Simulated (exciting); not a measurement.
**Electron–core-hole interaction in the Cu K spectrum of Cu2O (Cuprite)**

How far do the exchange and direct terms reshape the Cu K edge of Cu2O (Cuprite)?

Program: exciting sodium. Level of theory: X-ray absorption, core-level Bethe-Salpeter equation, exchange and statically screened direct term, Tamm-Dancoff, all-electron LAPW+lo LDA. Results are calculated unless marked as measured.

Most raw output is cut from this account.

The database entry behind the starting cell differs from later determinations by our own check (0.1 to 0.3 % short, probably kX units), so it need not match the best structure at ambient conditions.

## 1. Set-up

It takes space group Pn-3m (No. 224, cubic). The conventional cell has a = 4.260 Å, b = 4.260 Å, c = 4.260 Å, α = 90.00°, β = 90.00°, γ = 90.00°. Nearest to Cu lie 2 O at 1.84 Å. O has 4 Cu at 1.84 Å nearest. Farther neighbours and most contacts between anions are not listed.

Structure file:

```cif
data_structure
_symmetry_space_group_name_H-M 'Pn-3m:1'
_symmetry_Int_Tables_number 224
_cell_length_a 4.2600
_cell_length_b 4.2600
_cell_length_c 4.2600
_cell_angle_alpha 90.000
_cell_angle_beta 90.000
_cell_angle_gamma 90.000
_cell_volume 77.31
loop_
_atom_site_label
_atom_site_type_symbol
_atom_site_symmetry_multiplicity
_atom_site_Wyckoff_symbol
_atom_site_fract_x
_atom_site_fract_y
_atom_site_fract_z
_atom_site_occupancy
Cu1 Cu 4 b 0.75000 0.25000 0.75000 1
O1 O 2 a 0.50000 0.50000 0.50000 1
```

Differences between curves are given as r.m.s. difference over r.m.s. height.

## 2. The self-consistent potential

The species files are the program's own, with muffin-tin radii set in the input.

input.xml

```
<input>
  <title>Cu2O</title>
  <structure speciespath="." autormt="false" epslat="1.0e-5">
    <crystal>
      <basevect>8.0502332894 0.0000000000 0.0000000000</basevect>
      <basevect>0.0000000000 8.0502332894 0.0000000000</basevect>
      <basevect>0.0000000000 0.0000000000 8.0502332894</basevect>
    </crystal>
    <species speciesfile="Cu.xml" rmt="1.960">
      <atom coord="0.7500000000 0.2500000000 0.7500000000"/>
      <atom coord="0.7500000000 0.7500000000 0.2500000000"/>
      <atom coord="0.2500000000 0.7500000000 0.7500000000"/>
      <atom coord="0.2500000000 0.2500000000 0.2500000000"/>
    </species>
    <species speciesfile="O.xml" rmt="1.421">
      <atom coord="0.5000000000 0.5000000000 0.5000000000"/>
      <atom coord="0.0000000000 0.0000000000 0.0000000000"/>
    </species>
  </structure>
  <groundstate do="fromscratch" xctype="LDA_PW" ngridk="4 4 4" rgkmax="7" gmaxvr="14" nempty="8" swidth="0.001" maxscl="100" epsengy="1e-5"/>
</input>
```

The run is started by

```bash
$ OMP_NUM_THREADS=1 mpirun -n 4 exciting
```

The job ended after 2 min (4 MPI ranks of Arm Neoverse V1, shared host).

The mesh shows a gap of 0.54 eV. Core levels (Dirac, from the valence top):

```tsv
atom	level	energy (eV)
Cu	2s1/2	-1057.5
Cu	2p1/2	-927.2
Cu	2p3/2	-906.8
Cu	3s1/2	-111.2
O	1s1/2	-503.5
```

## 3. A richer basis for the empty states

Each species file gets more local orbitals, built from u and its energy derivative at 0.15 Ha and u at 0.9 Ha.

input.xml is that of step 2.

SPECIES.xml, added lines

```
<lo l="L">  <!-- L = 0, 1, 2 -->
  <wf matchingOrder="0" trialEnergy="0.1500" searchE="false"/>
  <wf matchingOrder="1" trialEnergy="0.1500" searchE="false"/>
  <wf matchingOrder="0" trialEnergy="0.9000" searchE="false"/>
</lo>
```

The run is started by

```bash
$ OMP_NUM_THREADS=1 mpirun -n 4 exciting
```

Wall time 2.1 min (4 MPI ranks).

Against the first ground state the total energy moves by -15 meV an atom and the gap by 0.00 eV.

## 4. Screening, kernels and BSE for Cu atom 1

The absorber has 2 O at 1.84 Å (linear, site symmetry -3m).

input.xml: that of step 3 with these lines changed.

```diff
@@ -19,3 +19,20 @@
   </structure>
-  <groundstate do="fromscratch" xctype="LDA_PW" ngridk="4 4 4" rgkmax="7" gmaxvr="14" nempty="8" swidth="0.001" maxscl="100" epsengy="1e-5"/>
+  <groundstate do="skip" xctype="LDA_PW" ngridk="4 4 4" rgkmax="7" gmaxvr="14" nempty="8" swidth="0.001" maxscl="100" epsengy="1e-5"/>
+  <xs xstype="BSE" ngridk="4 4 4" ngridq="4 4 4" vkloff="0.097 0.273 0.493" rgkmax="7" nempty="32" gqmax="3" lmaxapwwf="5" lmaxemat="2" broad="0.02866" tevout="true">
+    <energywindow intv="324.014 325.631" points="439"/>
+    <screening screentype="full" nempty="54"/>
+    <BSE xas="true" xasspecies="1" xasatom="1" xasedge="K" bsetype="singlet" nstlxas="1 28"/>
+    <qpointset>
+      <qpoint>0 0 0</qpoint>
+    </qpointset>
+    <plan>
+      <doonly task="xsgeneigvec"/>
+      <doonly task="writepmatxs"/>
+      <doonly task="scrgeneigvec"/>
+      <doonly task="scrwritepmat"/>
+      <doonly task="screen"/>
+      <doonly task="scrcoulint"/>
+      <doonly task="exccoulint"/>
+    </plan>
+  </xs>
 </input>
```

input.xml for the last start (plan only)

```
  <plan>
    <doonly task="bse"/>
  </plan>
```

The run is started by

```bash
$ OMP_NUM_THREADS=1 mpirun -n 4 exciting
$ OMP_NUM_THREADS=4 exciting
```

Elapsed: 27 min, on 4 MPI ranks.

Wall time by task: xsgeneigvec 43 s, writepmatxs 12 s, scrgeneigvec 42 s, scrwritepmat 8.2 s, screen 6.5 min, scrcoulint 8 min, exccoulint 9.9 min, bse 25 s.

The Cu K spectrum of Cu atom 1 (energy from the Kohn–Sham onset, core level to the lowest empty state found on the meshes used, 8828.88 eV; the ground-state mesh sets it, and the shifted mesh has its lowest transition 0.18 eV above it; Im ε scaled to the maximum of the singlet run; cut below the end of the band set):

```tsv
E (eV)	Im ε
-4.0	0.03
-3.5	0.03
-3.0	0.03
-2.5	0.04
-2.0	0.05
-1.5	0.06
-1.0	0.08
-0.5	0.12
0.0	0.18
0.5	0.30
1.0	0.44
1.5	0.48
2.0	0.45
2.5	0.39
3.0	0.35
3.5	0.33
4.0	0.33
4.5	0.35
5.0	0.37
5.5	0.39
6.0	0.40
6.5	0.43
7.0	0.48
7.5	0.53
8.0	0.55
8.5	0.56
9.0	0.57
9.5	0.60
10.0	0.64
10.5	0.67
11.0	0.74
11.5	0.85
12.0	0.94
12.5	0.96
13.0	0.92
13.5	0.89
14.0	0.95
14.5	1.00
15.0	0.98
15.5	0.91
16.0	0.83
16.5	0.77
17.0	0.73
17.5	0.72
18.0	0.71
18.5	0.64
19.0	0.58
19.5	0.54
```

Maxima (height): 1.5 eV (0.48), 12.3 eV (0.96) and 14.7 eV (1.00).

The Hamiltonian has 3584 rows. The lowest groups of eigenvalues and the brightest ones, on the scale above (the program counts from the shifted mesh's onset, 0.18 eV higher). Core spinors bring spin-forbidden partners, so dark means forbidden by spin or by symmetry, and the shifted mesh splits states that symmetry would keep together:

```tsv
energy (eV)	states within 10 meV	relative strength
-0.332	2	dark
-0.029	2	0.0065
0.069	2	0.0080
0.207	2	0.0060
0.255	2	0.022
0.376	2	0.0076
0.520	2	0.055
0.848	2	0.77
9.507	4	1.00
9.898	4	0.92
14.113	4	0.87
15.431	4	0.94
15.646	4	0.86
17.936	2	0.97
```

## 5. Independent particles

input.xml: that of step 4 with these lines changed.

```diff
@@ -23,3 +23,3 @@
     <screening screentype="full" nempty="54"/>
-    <BSE xas="true" xasspecies="1" xasatom="1" xasedge="K" bsetype="singlet" nstlxas="1 28"/>
+    <BSE xas="true" xasspecies="1" xasatom="1" xasedge="K" bsetype="IP" nstlxas="1 28"/>
     <qpointset>
@@ -28,9 +28,3 @@
     <plan>
-      <doonly task="xsgeneigvec"/>
-      <doonly task="writepmatxs"/>
-      <doonly task="scrgeneigvec"/>
-      <doonly task="scrwritepmat"/>
-      <doonly task="screen"/>
-      <doonly task="scrcoulint"/>
-      <doonly task="exccoulint"/>
+      <doonly task="bse"/>
     </plan>
```

The run is started by

```bash
$ OMP_NUM_THREADS=4 exciting
```

Wall time 1.5 s (4 threads).

Maxima (height): 2.5 eV (0.38), 13.1 eV (0.95) and 15.2 eV (1.09). Against the singlet run the r.m.s. difference is 17 %. Moving the earlier curve by +1.0 eV leaves 8 %. The highest maximum lies at 15.2 eV (1.09), against 14.7 eV (1.00).

## 6. Exchange alone

input.xml: that of step 5 with these lines changed.

```diff
@@ -23,3 +23,3 @@
     <screening screentype="full" nempty="54"/>
-    <BSE xas="true" xasspecies="1" xasatom="1" xasedge="K" bsetype="IP" nstlxas="1 28"/>
+    <BSE xas="true" xasspecies="1" xasatom="1" xasedge="K" bsetype="RPA" nstlxas="1 28"/>
     <qpointset>
```

The run is started by

```bash
$ OMP_NUM_THREADS=4 exciting
```

Run time: 26 s. Hardware: 4 threads.

Maxima (height): 2.5 eV (0.38), 13.1 eV (0.95) and 15.2 eV (1.09). The spectrum is that of the independent-particle run within 1 %.

## 7. Ground state with other settings

In this try the input is made faulty on purpose, to show what that does.

input.xml

```
<input>
  <title>Cu2O</title>
  <structure speciespath="." autormt="false" epslat="1.0e-5">
    <crystal>
      <basevect>8.0502332894 0.0000000000 0.0000000000</basevect>
      <basevect>0.0000000000 8.0502332894 0.0000000000</basevect>
      <basevect>0.0000000000 0.0000000000 8.0502332894</basevect>
    </crystal>
    <species speciesfile="Cu.xml" rmt="1.960">
      <atom coord="0.7500000000 0.2500000000 0.7500000000"/>
      <atom coord="0.7500000000 0.7500000000 0.2500000000"/>
      <atom coord="0.2500000000 0.7500000000 0.7500000000"/>
      <atom coord="0.2500000000 0.2500000000 0.2500000000"/>
    </species>
    <species speciesfile="O.xml" rmt="1.421">
      <atom coord="0.5000000000 0.5000000000 0.5000000000"/>
      <atom coord="0.0000000000 0.0000000000 0.0000000000"/>
    </species>
  </structure>
  <groundstate do="fromscratch" xctype="LDA_PW" ngridk="4 4 4" rgkmax="3.5" gmaxvr="14" nempty="8" swidth="0.001" maxscl="100" epsengy="1e-5"/>
</input>
```

SPECIES.xml, added lines is that of step 3.

The run is started by

```bash
$ OMP_NUM_THREADS=1 mpirun -n 4 exciting
```

The job ended after 28 s (4 MPI ranks).

Against the second ground state the total energy moves by 7760 meV an atom and the gap by -0.07 eV.

## 8. Another input

input.xml: that of step 7 with these lines changed.

```diff
@@ -19,3 +19,20 @@
   </structure>
-  <groundstate do="fromscratch" xctype="LDA_PW" ngridk="4 4 4" rgkmax="3.5" gmaxvr="14" nempty="8" swidth="0.001" maxscl="100" epsengy="1e-5"/>
+  <groundstate do="skip" xctype="LDA_PW" ngridk="4 4 4" rgkmax="3.5" gmaxvr="14" nempty="8" swidth="0.001" maxscl="100" epsengy="1e-5"/>
+  <xs xstype="BSE" ngridk="4 4 4" ngridq="4 4 4" vkloff="0.097 0.273 0.493" rgkmax="3.5" nempty="32" gqmax="3" lmaxapwwf="5" lmaxemat="2" broad="0.02866" tevout="true">
+    <energywindow intv="324.017 325.634" points="439"/>
+    <screening screentype="full" nempty="54"/>
+    <BSE xas="true" xasspecies="1" xasatom="1" xasedge="K" bsetype="singlet" nstlxas="1 28"/>
+    <qpointset>
+      <qpoint>0 0 0</qpoint>
+    </qpointset>
+    <plan>
+      <doonly task="xsgeneigvec"/>
+      <doonly task="writepmatxs"/>
+      <doonly task="scrgeneigvec"/>
+      <doonly task="scrwritepmat"/>
+      <doonly task="screen"/>
+      <doonly task="scrcoulint"/>
+      <doonly task="exccoulint"/>
+    </plan>
+  </xs>
 </input>
```

input.xml for the last start (plan only)

```
  <plan>
    <doonly task="bse"/>
  </plan>
```

The run is started by

```bash
$ OMP_NUM_THREADS=1 mpirun -n 4 exciting
$ OMP_NUM_THREADS=4 exciting
```

The job ended after 18 min (4 MPI ranks).

The input has a fault: the basis cutoff rgkmax is far too low. Against the singlet run the r.m.s. difference is 4 %. The highest maximum lies at 14.4 eV (1.04), against 14.7 eV (1.00). The lowest bare transition of this run lies at -0.01 eV, against 0.18. A small basis shifts bands and core levels against each other.

```tsv
E (eV)	first run	this run
-4.0	0.03	0.03
-3.0	0.03	0.04
-2.0	0.05	0.05
-1.0	0.08	0.08
0.0	0.18	0.19
1.0	0.44	0.41
2.0	0.45	0.45
3.0	0.35	0.39
4.0	0.33	0.36
5.0	0.37	0.39
6.0	0.40	0.42
7.0	0.48	0.51
8.0	0.55	0.58
9.0	0.57	0.59
10.0	0.64	0.65
11.0	0.74	0.78
12.0	0.94	0.95
13.0	0.92	0.89
14.0	0.95	1.00
15.0	0.98	0.98
16.0	0.83	0.82
17.0	0.73	0.75
18.0	0.71	0.69
19.0	0.58	0.58
```

## 9. From independent particles to the full kernel

```tsv
level	curve passes 0.15 (eV)	highest maximum (eV)	its height
IP	0.8	15.2	1.09
RPA	0.8	15.2	1.09
singlet	-0.2	14.7	1.00
```

```tsv
E (eV)	IP	RPA	singlet
-4.0	0.02	0.02	0.03
-3.0	0.02	0.02	0.03
-2.0	0.03	0.03	0.05
-1.0	0.05	0.05	0.08
0.0	0.08	0.08	0.18
1.0	0.19	0.19	0.44
2.0	0.35	0.35	0.45
3.0	0.36	0.36	0.35
4.0	0.31	0.31	0.33
5.0	0.32	0.32	0.37
6.0	0.35	0.35	0.40
7.0	0.39	0.39	0.48
8.0	0.48	0.48	0.55
9.0	0.51	0.51	0.57
10.0	0.55	0.55	0.64
11.0	0.60	0.60	0.74
12.0	0.78	0.78	0.94
13.0	0.95	0.95	0.92
14.0	0.94	0.94	0.95
15.0	1.09	1.09	0.98
16.0	0.98	0.98	0.83
17.0	0.85	0.85	0.73
18.0	0.81	0.81	0.71
19.0	0.72	0.72	0.58
```

## 10. What came out

| Property | Result |
| --- | --- |
| absorber and edge | Cu K, atom 1 |
| surroundings | 2 O at 1.84 Å (linear, site symmetry -3m) |
| first bright state | 0.52 eV from the Kohn–Sham onset, on this mesh |
| highest maximum | 14.7 eV |
| cost of the BSE run | 27 min on 4 MPI ranks of Arm Neoverse V1, shared host; the last task ran on as many threads |

In words: Is a core exciton bound? No bright one: the first bright state (over 5 % of the brightest) lies at 0.52 eV from the Kohn–Sham onset and at 0.34 eV from the lowest bare transition of its own mesh; weaker or dark states reach down to -0.33 eV. Exchange alone changes the independent-particle spectrum by 0.0 % r.m.s. A mesh of 64 points doesn't converge binding energies, and fine structure above the first lines is partly noise of the mesh. The kernel cutoff is low for a compact core orbital, so the effect of exchange is a lower bound. The zero comes from the unshifted 4×4×4 ground-state mesh; it is exact only where the band minimum lies on that mesh. The Kohn–Sham onset, 8829 eV, is no photon energy (tabulated edge of the element: 8979 eV): the scale needs a rigid shift. Bands and screening come from semilocal DFT, whose small gap overscreens. Vibrations and energy-dependent lifetimes are left out. The structure is a published determination, not relaxed.

[Logs are printed without paths, hosts, clocks, repeated set-up lines and the standing remarks that a program may print on its own settings, such as how far it seeks lower states.]

[Hosts, paths, dates, database ids (printed as entryN), source tags and the programs' standing remarks are cut or masked in the printed files.]
